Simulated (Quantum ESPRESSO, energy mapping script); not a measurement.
**VOF2 monolayer: energy mapping under PBE+U (3.68 eV), QE, GBRV (strain in the plane to area × 0.95)**

Aim: the exchange couplings of VOF2 monolayer from the energies of a few collinear orders, and the ordering temperature that they give.

Method: PBE with U = 3.68 eV on V d, ortho-atomic projectors; plane waves, U on orthogonalised atomic orbitals unless named otherwise, collinear spin, no spin–orbit coupling, in Quantum ESPRESSO 7.5.

**1. Set-up**

The cell holds 4 atoms: 1 V, 1 O and 2 F. Cell: a = 3.007 Å, b = 3.637 Å, c = 17.495 Å, α = 90.0°, β = 90.0°, γ = 90.0°. It derives from VOF2. one layer cut from the bulk crystal, unrelaxed, 15 A of vacuum. Vacuum lies along c.

The cell comes from a database of computed structures, and need not be the one that the compound takes in experiment.

This cell differs from the given one by: strain in the plane to area × 0.95. Atoms follow the cell and are not relaxed.

The U corrects the self-interaction that lets semilocal functionals spread d and f electrons too far. Its value here is typed, not computed. These runs use Quantum ESPRESSO.

**2. Parallel start in cell A (8 atoms)**

Each cell gets its own parallel run on the same mesh, so that most of the mesh error cancels in the differences.

The potential files are GBRV's for PBE; pw.x takes the functional from them.

Contents of pw.in:

```
&control
  calculation = 'scf'
  prefix = 'pw'
  outdir = './tmp/'
  pseudo_dir = './pseudo/'
  verbosity = 'low'
/
&system
  ibrav = 0
  nat = 8
  ntyp = 3
  ecutwfc = 45
  ecutrho = 360
  nbnd = 48
  occupations = 'smearing'
  smearing = 'fd'
  degauss = 0.00367493
  nspin = 2
  starting_magnetization(1) = 0.1538
/
&electrons
  conv_thr = 2.0e-08
  electron_maxstep = 120
  mixing_beta = 0.3
  mixing_mode = 'plain'
/
ATOMIC_SPECIES
  V 50.9415 V.upf
  O 15.9990 O.upf
  F 18.9984 F.upf
CELL_PARAMETERS angstrom
  6.01403917 0.00000000 0.00000000
  0.00000000 3.63737304 0.00000000
  0.00000000 0.00000000 17.49512100
ATOMIC_POSITIONS crystal
  V 0.24011050 0.46886400 0.50000000
  V 0.74011050 0.46886400 0.50000000
  O 0.24011050 0.01824700 0.50000000
  O 0.74011050 0.01824700 0.50000000
  F 0.49011050 0.52272900 0.42869100
  F 0.99011050 0.52272900 0.42869100
  F 0.49011050 0.52272900 0.57130900
  F 0.99011050 0.52272900 0.57130900
K_POINTS automatic
  4 6 1 0 0 0
HUBBARD {ortho-atomic}
U V-3d 3.68
```

Command:

```
$ OMP_NUM_THREADS=1 mpirun -n 4 pw.x -nk 4 -in pw.in > pw.out
```

Output:

```text
Program PWSCF v.7.5 starts
[...]
unit-cell volume          =    2582.6624 (a.u.)^3
     number of atoms/cell      =            8
[...]
number of electrons       =        66.00
     number of Kohn-Sham states=           48
     kinetic-energy cutoff     =      45.0000  Ry
     charge density cutoff     =     360.0000  Ry
     scf convergence threshold =      2.0E-08
[...]
Exchange-correlation=  SLA  PW   PBX  PBC
[...]
Hubbard projectors: ortho-atomic
     Hubbard parameters of DFT+U (Dudarev formulation) in eV:
[...]
atomic species   magnetization
[...]
2 Sym. Ops. (no inversion) found
[...]
number of k points=    14  Fermi-Dirac smearing, width (Ry)=  0.0037
[...]
Number of occupied Hubbard levels =    6.0000
     Atomic wfc used for Hubbard projectors are orthogonalized
[...]
iteration #  1     ecut=    45.00 Ry     beta= 0.30
[...]
Number of occupied Hubbard levels =    4.3725
[...]
total energy              =    -548.64185863 Ry
     estimated scf accuracy    <       2.82333478 Ry
     total magnetization       =     2.00 Bohr mag/cell
     absolute magnetization    =     2.78 Bohr mag/cell
     iteration #  2     ecut=    45.00 Ry     beta= 0.30
[...]
total energy              =    -549.15410513 Ry
     estimated scf accuracy    <       1.07173309 Ry
     total magnetization       =     2.00 Bohr mag/cell
     absolute magnetization    =     4.03 Bohr mag/cell
     iteration #  3     ecut=    45.00 Ry     beta= 0.30
[...]
total energy              =    -549.33949375 Ry
     estimated scf accuracy    <       0.19884161 Ry
     total magnetization       =     2.00 Bohr mag/cell
     absolute magnetization    =     3.09 Bohr mag/cell
     iteration #  4     ecut=    45.00 Ry     beta= 0.30
[...]
total energy              =    -549.38110853 Ry
     estimated scf accuracy    <       0.05153226 Ry
     total magnetization       =     2.00 Bohr mag/cell
     absolute magnetization    =     3.22 Bohr mag/cell
     iteration #  5     ecut=    45.00 Ry     beta= 0.30
[...]
total energy              =    -549.38608838 Ry
     estimated scf accuracy    <       0.00458616 Ry
     total magnetization       =     2.00 Bohr mag/cell
     absolute magnetization    =     3.06 Bohr mag/cell
     iteration #  6     ecut=    45.00 Ry     beta= 0.30
[...]
total energy              =    -549.38689574 Ry
     estimated scf accuracy    <       0.00139670 Ry
     total magnetization       =     2.00 Bohr mag/cell
     absolute magnetization    =     3.00 Bohr mag/cell
     iteration #  7     ecut=    45.00 Ry     beta= 0.30
[...]
total energy              =    -549.38728682 Ry
     estimated scf accuracy    <       0.00117104 Ry
     total magnetization       =     2.00 Bohr mag/cell
     absolute magnetization    =     2.90 Bohr mag/cell
     iteration #  8     ecut=    45.00 Ry     beta= 0.30
[...]
total energy              =    -549.38762181 Ry
     estimated scf accuracy    <       0.00034592 Ry
     total magnetization       =     2.00 Bohr mag/cell
     absolute magnetization    =     2.86 Bohr mag/cell
     iteration #  9     ecut=    45.00 Ry     beta= 0.30
[...]
total energy              =    -549.38777674 Ry
     estimated scf accuracy    <       0.00008861 Ry
     total magnetization       =     2.00 Bohr mag/cell
     absolute magnetization    =     2.79 Bohr mag/cell
     iteration # 10     ecut=    45.00 Ry     beta= 0.30
[...]
total energy              =    -549.38785082 Ry
     estimated scf accuracy    <       0.00001945 Ry
     total magnetization       =     2.00 Bohr mag/cell
     absolute magnetization    =     2.74 Bohr mag/cell
     iteration # 11     ecut=    45.00 Ry     beta= 0.30
[...]
total energy              =    -549.38786281 Ry
     estimated scf accuracy    <       0.00001892 Ry
     total magnetization       =     2.00 Bohr mag/cell
     absolute magnetization    =     2.72 Bohr mag/cell
     iteration # 12     ecut=    45.00 Ry     beta= 0.30
[...]
total energy              =    -549.38786552 Ry
     estimated scf accuracy    <       0.00000671 Ry
     total magnetization       =     2.00 Bohr mag/cell
     absolute magnetization    =     2.70 Bohr mag/cell
     iteration # 13     ecut=    45.00 Ry     beta= 0.30
[...]
total energy              =    -549.38787229 Ry
     estimated scf accuracy    <       0.00000036 Ry
     total magnetization       =     2.00 Bohr mag/cell
     absolute magnetization    =     2.69 Bohr mag/cell
     iteration # 14     ecut=    45.00 Ry     beta= 0.30
[...]
total energy              =    -549.38787241 Ry
     estimated scf accuracy    <       0.00000006 Ry
[...]
atom   8 (R=0.135)  charge=  6.4504  magn=  0.0013
     End of self-consistent calculation
     =================== HUBBARD OCCUPATIONS ===================
     ------------------------ ATOM    1 ------------------------
     Tr[ns(  1)] (up, down, total) =   2.13172  0.98699  3.11870
     Atomic magnetic moment for atom   1 =   1.14473
     SPIN  1
     eigenvalues:
       0.210  0.275  0.298  0.358  0.991
     eigenvectors (columns):
      -0.000  0.000 -0.000  0.431 -0.902
      -1.000 -0.000  0.000 -0.000 -0.000
      -0.000  1.000 -0.000 -0.000 -0.000
      -0.000  0.000 -0.000  0.902  0.431
      -0.000 -0.000 -1.000 -0.000  0.000
     occupation matrix ns (before diag.):
       0.874  0.000  0.000 -0.247 -0.000
       0.000  0.210 -0.000 -0.000 -0.000
       0.000 -0.000  0.275 -0.000  0.000
      -0.247 -0.000 -0.000  0.476  0.000
[...]
SPIN  2
     eigenvalues:
[...]
eigenvectors (columns):
[...]
occupation matrix ns (before diag.):
[...]
------------------------ ATOM    2 ------------------------
     Tr[ns(  2)] (up, down, total) =   2.13171  0.98699  3.11870
     Atomic magnetic moment for atom   2 =   1.14473
     SPIN  1
     eigenvalues:
[...]
eigenvectors (columns):
[...]
occupation matrix ns (before diag.):
[...]
SPIN  2
     eigenvalues:
[...]
eigenvectors (columns):
[...]
occupation matrix ns (before diag.):
       0.109  0.000 -0.000  0.097  0.000
       0.000  0.191  0.000 -0.000 -0.000
      -0.000  0.000  0.202 -0.000  0.000
       0.097 -0.000 -0.000  0.269 -0.000
       0.000 -0.000  0.000 -0.000  0.215
     Number of occupied Hubbard levels =    6.2374
 ------ SPIN UP ------------
          k = 0.0000 0.0000 0.0000 ( 13177 PWs)   bands (ev):
   -70.0412 -70.0244 -44.0685 -44.0537 -43.9358 -43.7704 -43.7193 -43.7162
   -27.2985 -26.8333 -26.8236 -26.6775 -21.8652 -21.6791 -10.6688 -10.2097
    -9.5447  -9.1572  -9.0523  -8.4448  -8.4400  -8.3137  -8.2607  -8.0058
    -7.6060  -7.4228  -6.9252  -6.6667  -6.6144  -6.5087  -6.2859  -5.8651
    -5.7796  -5.3683  -2.9334  -2.8162  -2.7021  -2.6137  -1.3563  -1.1329
    -0.7504  -0.1743   2.1425   2.5588   2.9223   4.1520   4.6124   6.1018
          k = 0.0000 0.2756 0.0000 ( 13167 PWs)   bands (ev):
   -70.0409 -70.0245 -44.0806 -44.0653 -43.9349 -43.7696 -43.7185 -43.7155
   -27.2862 -26.8305 -26.8185 -26.6728 -21.6734 -21.4725 -10.6545 -10.1975
    -9.5398  -9.2708  -9.1254  -8.8153  -8.6898  -8.4553  -8.3091  -8.2617
    -7.7526  -7.5979  -7.4817  -7.1653  -6.6544  -6.5514  -6.3161  -6.2081
[...]
k = 0.0000 0.5511 0.0000 ( 13161 PWs)   bands (ev):
[...]
k = 0.0000-0.8267 0.0000 ( 13162 PWs)   bands (ev):
[...]
k = 0.2500 0.0000 0.0000 ( 13188 PWs)   bands (ev):
[...]
k = 0.2500 0.2756 0.0000 ( 13170 PWs)   bands (ev):
[...]
k = 0.2500 0.5511 0.0000 ( 13153 PWs)   bands (ev):
[...]
k = 0.2500-0.8267 0.0000 ( 13164 PWs)   bands (ev):
[...]
k =-0.5000 0.0000 0.0000 ( 13196 PWs)   bands (ev):
[...]
k =-0.5000 0.2756 0.0000 ( 13202 PWs)   bands (ev):
[...]
k =-0.5000 0.5511 0.0000 ( 13142 PWs)   bands (ev):
[...]
k =-0.5000-0.8267 0.0000 ( 13152 PWs)   bands (ev):
[...]
k =-0.2500 0.2756 0.0000 ( 13170 PWs)   bands (ev):
[...]
k =-0.2500 0.5511 0.0000 ( 13153 PWs)   bands (ev):
[...]
------ SPIN DOWN ----------
          k = 0.0000 0.0000 0.0000 ( 13177 PWs)   bands (ev):
[...]
k = 0.0000 0.2756 0.0000 ( 13167 PWs)   bands (ev):
[...]
k = 0.0000 0.5511 0.0000 ( 13161 PWs)   bands (ev):
[...]
k = 0.0000-0.8267 0.0000 ( 13162 PWs)   bands (ev):
[...]
k = 0.2500 0.0000 0.0000 ( 13188 PWs)   bands (ev):
[...]
k = 0.2500 0.2756 0.0000 ( 13170 PWs)   bands (ev):
[...]
k = 0.2500 0.5511 0.0000 ( 13153 PWs)   bands (ev):
[...]
k = 0.2500-0.8267 0.0000 ( 13164 PWs)   bands (ev):
[...]
k =-0.5000 0.0000 0.0000 ( 13196 PWs)   bands (ev):
[...]
k =-0.5000 0.2756 0.0000 ( 13202 PWs)   bands (ev):
[...]
k =-0.5000 0.5511 0.0000 ( 13142 PWs)   bands (ev):
[...]
k =-0.5000-0.8267 0.0000 ( 13152 PWs)   bands (ev):
[...]
k =-0.2500 0.2756 0.0000 ( 13170 PWs)   bands (ev):
[...]
k =-0.2500 0.5511 0.0000 ( 13153 PWs)   bands (ev):
[...]
-27.1712 -26.8482 -26.7950 -26.6702 -21.4143 -21.2537  -9.7537  -9.7448
    -9.6280  -9.5261  -9.4545  -9.1815  -9.1364  -8.8238  -8.7849  -8.5850
    -8.0622  -8.0411  -7.8580  -7.5369  -6.8396  -6.5517  -6.3040  -6.2214
    -0.9230  -0.8152  -0.7906  -0.7885  -0.5449  -0.2255  -0.1022   0.2490
     1.1796   1.7832   3.8949   4.0571   4.6369   5.6700   5.7190   6.0059
     the Fermi energy is    -4.0377 ev
!    total energy              =    -549.38787248 Ry
     estimated scf accuracy    <          9.8E-09 Ry
     smearing contrib. (-TS)   =      -0.00000000 Ry
     internal energy E=F+TS    =    -549.38787248 Ry
     The total energy is F=E-TS. E is the sum of the following terms:
     one-electron contribution =   -2873.93140981 Ry
     hartree contribution      =    1441.56010189 Ry
     xc contribution           =     -91.07578800 Ry
     ewald contribution        =     973.63392013 Ry
     Hubbard energy            =       0.42530331 Ry
     total magnetization       =     2.00 Bohr mag/cell
     absolute magnetization    =     2.68 Bohr mag/cell
     convergence has been achieved in  15 iterations
=------------------------------------------------------------------------------=
   JOB DONE.
=------------------------------------------------------------------------------=
```

It took 2.3 min on 4 MPI ranks of Arm Neoverse V1, shared host; peak memory 2.2 GiB; 9.4 min of CPU time.

Spin moment in the sphere by atom:

| atom | spin moment in the sphere (μB) |
| --- | --- |
| V1 | 0.765 |
| V2 | 0.765 |
| O3 | -0.121 |
| O4 | -0.121 |
| F5 | 0.001 |
| F6 | 0.001 |
| F7 | 0.001 |
| F8 | 0.001 |

The run ends ferromagnetic.

**3. Compensated +− start in cell A (8 atoms)**

This order reverses 2 of the 2 neighbours at 3.01 Å and 0 of the 2 neighbours at 3.64 Å, counted for an average magnetic atom.

Changes to pw.in since step 2:

```diff
@@ -10,6 +10,6 @@
   nat = 8
-  ntyp = 3
+  ntyp = 4
   ecutwfc = 45
   ecutrho = 360
-  nbnd = 48
+  nbnd = 46
   occupations = 'smearing'
@@ -19,2 +19,3 @@
   starting_magnetization(1) = 0.1538
+  starting_magnetization(2) = -0.1538
 /
@@ -27,3 +28,4 @@
 ATOMIC_SPECIES
-  V 50.9415 V.upf
+  V1 50.9415 V.upf
+  V2 50.9415 V.upf
   O 15.9990 O.upf
@@ -35,4 +37,4 @@
 ATOMIC_POSITIONS crystal
-  V 0.24011050 0.46886400 0.50000000
-  V 0.74011050 0.46886400 0.50000000
+  V1 0.24011050 0.46886400 0.50000000
+  V2 0.74011050 0.46886400 0.50000000
   O 0.24011050 0.01824700 0.50000000
@@ -46,2 +48,3 @@
 HUBBARD {ortho-atomic}
-U V-3d 3.68
+U V1-3d 3.68
+U V2-3d 3.68
```

Output:

```text
[banner, memory and clock lines left out]
Program PWSCF v.7.5 starts
[...]
unit-cell volume          =    2582.6624 (a.u.)^3
     number of atoms/cell      =            8
[...]
number of electrons       =        66.00
     number of Kohn-Sham states=           46
     kinetic-energy cutoff     =      45.0000  Ry
     charge density cutoff     =     360.0000  Ry
     scf convergence threshold =      2.0E-08
[...]
Exchange-correlation=  SLA  PW   PBX  PBC
[...]
Hubbard projectors: ortho-atomic
     Hubbard parameters of DFT+U (Dudarev formulation) in eV:
[...]
atomic species   magnetization
[...]
2 Sym. Ops. (no inversion) found
[...]
number of k points=    14  Fermi-Dirac smearing, width (Ry)=  0.0037
[...]
Number of occupied Hubbard levels =    6.0000
     Atomic wfc used for Hubbard projectors are orthogonalized
[...]
iteration #  1     ecut=    45.00 Ry     beta= 0.30
[...]
Number of occupied Hubbard levels =    4.3990
[...]
total energy              =    -548.66843154 Ry
     estimated scf accuracy    <       2.77685157 Ry
     total magnetization       =    -0.00 Bohr mag/cell
     absolute magnetization    =     2.75 Bohr mag/cell
     iteration #  2     ecut=    45.00 Ry     beta= 0.30
[...]
total energy              =    -549.18544899 Ry
     estimated scf accuracy    <       0.92426850 Ry
     total magnetization       =     0.00 Bohr mag/cell
     absolute magnetization    =     3.89 Bohr mag/cell
     iteration #  3     ecut=    45.00 Ry     beta= 0.30
[...]
total energy              =    -549.34450078 Ry
     estimated scf accuracy    <       0.18381506 Ry
     total magnetization       =     0.00 Bohr mag/cell
     absolute magnetization    =     3.01 Bohr mag/cell
[...]
total energy              =    -549.38716434 Ry
[...]
iteration # 14     ecut=    45.00 Ry     beta= 0.30
[...]
total energy              =    -549.38716445 Ry
     estimated scf accuracy    <       0.00000004 Ry
     total magnetization       =     0.00 Bohr mag/cell
     absolute magnetization    =     2.67 Bohr mag/cell
     iteration # 15     ecut=    45.00 Ry     beta= 0.30
[...]
Magnetic moment per site  (integrated on atomic sphere of radius R)
     atom   1 (R=0.112)  charge=  8.5306  magn=  0.7544
     atom   2 (R=0.112)  charge=  8.5306  magn= -0.7544
[...]
SPIN  2
     eigenvalues:
[...]
eigenvectors (columns):
[...]
occupation matrix ns (before diag.):
[...]
-0.247 -0.000 -0.000  0.470 -0.000
       0.000 -0.000  0.000 -0.000  0.294
     Number of occupied Hubbard levels =    6.2351
 ------ SPIN UP ------------
          k = 0.0000 0.0000 0.0000 ( 13177 PWs)   bands (ev):
   -70.0381 -68.8896 -44.0619 -43.8460 -43.7551 -43.5476 -42.4582 -42.2417
   -27.2857 -26.8306 -26.8090 -26.6673 -21.9878 -21.7427 -10.3471  -9.9376
    -9.4992  -9.1345  -9.0235  -8.4547  -8.3737  -8.3056  -8.2147  -7.9643
[...]
-0.3751   0.2131   2.1874   2.5799   2.9663   4.1852
          k = 0.0000 0.2756 0.0000 ( 13167 PWs)   bands (ev):
[...]
0.2149   0.3239   2.6087   2.8800   3.3390   4.4824
          k = 0.0000 0.5511 0.0000 ( 13161 PWs)   bands (ev):
[...]
0.6352   1.6064   3.6370   3.7633   4.3621   5.3589
          k = 0.0000-0.8267 0.0000 ( 13162 PWs)   bands (ev):
[...]
k = 0.2500-0.8267 0.0000 ( 13164 PWs)   bands (ev):
[...]
k =-0.5000 0.0000 0.0000 ( 13196 PWs)   bands (ev):
[...]
k =-0.5000 0.2756 0.0000 ( 13202 PWs)   bands (ev):
[...]
k =-0.5000 0.5511 0.0000 ( 13142 PWs)   bands (ev):
[...]
k =-0.5000-0.8267 0.0000 ( 13152 PWs)   bands (ev):
[...]
------ SPIN DOWN ----------
[...]
k = 0.0000-0.8267 0.0000 ( 13162 PWs)   bands (ev):
[...]
k = 0.2500 0.2756 0.0000 ( 13170 PWs)   bands (ev):
[...]
k = 0.2500 0.5511 0.0000 ( 13153 PWs)   bands (ev):
[...]
k = 0.2500-0.8267 0.0000 ( 13164 PWs)   bands (ev):
[...]
k =-0.5000-0.8267 0.0000 ( 13152 PWs)   bands (ev):
[...]
k =-0.2500 0.2756 0.0000 ( 13170 PWs)   bands (ev):
[...]
0.0950   0.3317   2.8449   3.1483   3.5946   4.8354
          k =-0.2500 0.5511 0.0000 ( 13153 PWs)   bands (ev):
[...]
-8.0805  -8.0594  -7.8902  -7.5512  -6.8442  -6.5875  -6.2687  -6.1926
    -5.4970  -1.6600  -1.5651  -0.8460  -0.8448  -0.5341  -0.4490   0.1002
     0.7626   1.5616   3.8571   4.0308   4.5952   5.6899
     the Fermi energy is    -4.1591 ev
!    total energy              =    -549.38716449 Ry
     estimated scf accuracy    <       0.00000001 Ry
     smearing contrib. (-TS)   =      -0.00000000 Ry
     internal energy E=F+TS    =    -549.38716449 Ry
     The total energy is F=E-TS. E is the sum of the following terms:
     one-electron contribution =   -2873.90058828 Ry
     hartree contribution      =    1441.52874984 Ry
     xc contribution           =     -91.07463955 Ry
     ewald contribution        =     973.63392013 Ry
     Hubbard energy            =       0.42539338 Ry
     total magnetization       =     0.00 Bohr mag/cell
     absolute magnetization    =     2.67 Bohr mag/cell
     convergence has been achieved in  15 iterations
```

Elapsed: 2.4 min, on 4 MPI ranks; peak memory 2.3 GiB.

Spin moment in the sphere by atom:

| atom | spin moment in the sphere (μB) |
| --- | --- |
| V1 | 0.754 |
| V2 | -0.754 |
| O3 | -0.117 |
| O4 | 0.117 |
| F5 | 0.000 |
| F6 | 0.000 |
| F7 | 0.000 |
| F8 | 0.000 |

The run ends antiferromagnetic, 4.82 meV a magnetic atom above the parallel order of its cell, a difference that unlike orbital or electronic states can set, not exchange alone.

**4. Run 3 (parallel; cell B, 8 atoms)**

The parallel order again, as the reference for this cell.

This run holds the same structure in another cell (a 6.014 → 3.007 Å, b 3.637 → 7.275 Å).

Contents of pw.in:

```
&control
  calculation = 'scf'
  prefix = 'pw'
  outdir = './tmp/'
  pseudo_dir = './pseudo/'
  verbosity = 'low'
/
&system
  ibrav = 0
  nat = 8
  ntyp = 3
  ecutwfc = 45
  ecutrho = 360
  nbnd = 48
  occupations = 'smearing'
  smearing = 'fd'
  degauss = 0.00367493
  nspin = 2
  starting_magnetization(1) = 0.1538
/
&electrons
  conv_thr = 2.0e-08
  electron_maxstep = 120
  mixing_beta = 0.3
  mixing_mode = 'plain'
/
ATOMIC_SPECIES
  V 50.9415 V.upf
  O 15.9990 O.upf
  F 18.9984 F.upf
CELL_PARAMETERS angstrom
  3.00701959 0.00000000 0.00000000
  0.00000000 7.27474608 0.00000000
  0.00000000 0.00000000 17.49512100
ATOMIC_POSITIONS crystal
  V 0.48022100 0.23443200 0.50000000
  V 0.48022100 0.73443200 0.50000000
  O 0.48022100 0.00912350 0.50000000
  O 0.48022100 0.50912350 0.50000000
  F 0.98022100 0.26136450 0.42869100
  F 0.98022100 0.76136450 0.42869100
  F 0.98022100 0.26136450 0.57130900
  F 0.98022100 0.76136450 0.57130900
K_POINTS automatic
  7 3 1 0 0 0
HUBBARD {ortho-atomic}
U V-3d 3.68
```

Output:

```text
[banner, memory and clock lines left out]
Program PWSCF v.7.5 starts
[...]
unit-cell volume          =    2582.6624 (a.u.)^3
     number of atoms/cell      =            8
[...]
number of electrons       =        66.00
     number of Kohn-Sham states=           48
     kinetic-energy cutoff     =      45.0000  Ry
     charge density cutoff     =     360.0000  Ry
[...]
The total energy is F=E-TS. E is the sum of the following terms:
     one-electron contribution =   -2873.93191860 Ry
     hartree contribution      =    1441.56070317 Ry
     xc contribution           =     -91.07587608 Ry
     ewald contribution        =     973.63391806 Ry
     Hubbard energy            =       0.42530270 Ry
     total magnetization       =     2.00 Bohr mag/cell
     absolute magnetization    =     2.68 Bohr mag/cell
     convergence has been achieved in  16 iterations
[key lines of the parts left out:]
!    total energy              =    -549.38787075 Ry
the Fermi energy is    -4.0958 ev
```

The job ended after 2 min (4 MPI ranks; peak memory 2.2 GiB).

The run ends ferromagnetic. For each magnetic atom its energy differs from the parallel run of the first cell by 0.01 meV, an error that one common reference would have brought in.

(Part 1 of 2 ends here.)

[Logs and program files are shortened in this print: banners, set-up blocks, solver, clock and traceback lines can be left out without a mark of their own.]

[Logs are printed without paths, hosts, clocks, repeated set-up lines and the standing remarks that a program may print on its own settings, such as how far it seeks lower states.]

[Hosts, paths, dates, database ids (printed as entryN), source tags and the programs' standing remarks are cut or masked in the printed files.]

[Where a cell is said to come from a database of computed structures, the database is the Materials Project.]
